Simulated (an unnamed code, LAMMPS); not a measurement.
# Settings and their price: aqueous Cs+ and Br-, 21.3 mol of salt per kg of water at 360 K (98 atoms)

Density of this cell: 2.79 g/cm³. The cell holds 98 atoms: 26 O, 52 H, 10 Cs and 10 Br. Cell: a = 11.559 Å, b = 11.559 Å, c = 11.559 Å, α = 90.0°, β = 90.0°, γ = 90.0°. 26 H2O, 10 Cs+, 10 Br- placed at random, at 2.79 g/cm³; overlaps pushed apart, then 10 ps at 420 K with Joung-Cheatham ions (J. Phys. Chem. B 112, 9020 (2008)); SPC/E water (Berendsen, Grigera and Straatsma, J. Phys. Chem. 91, 6269 (1987)). Snapshot after 20 ps at 360 K and fixed volume.

Geometry: as built.

Reference run: Kohn-Sham DFT, PBE+D3(BJ), PAW (set soft_2), plane waves (unnamed code), cutoff 420 eV, Γ point, gaussian smearing of 0.05 eV.

- r.m.s. force component: 0.5001 eV/Å
- pressure: 0.5899 GPa
- gap (highest filled to lowest empty level): 3.99 eV
- SCF cycles: 9
- time: 23 s on 4 threads of Arm Neoverse V1, shared host

Q: Estimate how much each variant changes the results, and its time and memory.
- rPW86 exchange with PBE correlation+rVV10
- functional PBEsol+D3(BJ)
- cutoff 250 eV
- functional RPBE+D3(BJ)
- k-mesh 2×2×2
- support functions low
- functional PBE0+D3(BJ)
- cutoff 500 eV
- crystal.symmetry.detect = false, magnetization.spin_polarized = true and starting moments = "other"

Each row is set against the plane-wave reference (Kohn-Sham DFT, PBE+D3(BJ), PAW (set soft_2), plane waves; r.m.s. force component 0.500 eV/Å). Energies are set beside the reference only for runs with its functional, potentials and electron count. The program adds a Pulay correction for the finite basis to its stress, so pressure follows the cutoff otherwise than in a code without one. Times are for 4 threads of Arm Neoverse V1, shared host. The reference's time includes grids, which some other runs skip.

| run | Δ force, r.m.s. (meV/Å) | share of r.m.s. force (%) | Δ energy (meV/atom) | Δ pressure (GPa) | Δ gap (eV) | cycles | time | host memory (GiB) |
| --- | --- | --- | --- | --- | --- | --- | --- | --- |
| reference | - | - | - | - | - | 9 | 23 s | 1.6 |
| rPW86 exchange with PBE correlation+rVV10 | 57.6 | 11.5 | - | 0.0953 | -0.425 | 9 | 32 s | 2.1 |
| functional PBEsol+D3(BJ) | 91.5 | 18.3 | - | -0.931 | -0.0607 | 9 | 20 s | 1.6 |
| cutoff 250 eV | 125 | 25.0 | 545 | -0.575 | -0.062 | 9 | 10 s | 0.92 |
| functional RPBE+D3(BJ) | 97.4 | 19.5 | - | -2.14 | 0.246 | 9 | 21 s | 1.6 |
| k-mesh 2×2×2 | 2.63 | 0.526 | -0.871 | -0.0227 | 0.0152 | 8 | 2.7 min | 5.7 |
| support functions low | 11.5 | 2.30 | -4.78 | -0.0306 | 1.0e-4 | 13 | 2.7 min | 3.2 |
| functional PBE0+D3(BJ) | 326 | 65.2 | - | -1.33 | 1.98 | 15 | 4.6 min | 3.7 |
| cutoff 500 eV | 5.20 | 1.04 | -3.13 | -0.0159 | 4.0e-4 | 9 | 28 s | 2.1 |
| crystal.symmetry.detect = false, magnetization.spin_polarized = true and starting moments = "other" | 0.021 | 0.0042 | - | 0 | 1.0e-4 | 17 | 60 s | 2.7 |

Among the changes of functional, dispersion, potentials or spin set against this reference that can be judged, functional PBE0+D3(BJ) moves the forces most, by 326 meV/Å r.m.s. (65 %). Left aside, for changing more than the model or being in doubt: crystal.symmetry.detect = false, magnetization.spin_polarized = true and starting moments = "other" (0.021 meV/Å). Among numerical settings the force difference runs from 2.6 meV/Å (k-mesh 2×2×2) to 125 meV/Å (cutoff 250 eV). The tighter setting cutoff 500 eV moves forces by 1.0 %, so the reference isn't converged in that respect. At 98 atoms the run with support functions low takes roughly 7.1 times the time of plane waves (whose run also made extra analyses, so the like-for-like ratio is larger), in 13 SCF cycles against 9. Differences between support functions and plane waves include what basis error the plane-wave run still has. The gap changes by +1.98 eV with PBE0 (besides, the parameters of the dispersion term change with the functional). 

[Hosts, paths, dates, database ids (printed as entryN), source tags and the programs' standing remarks are cut or masked in the printed files.]
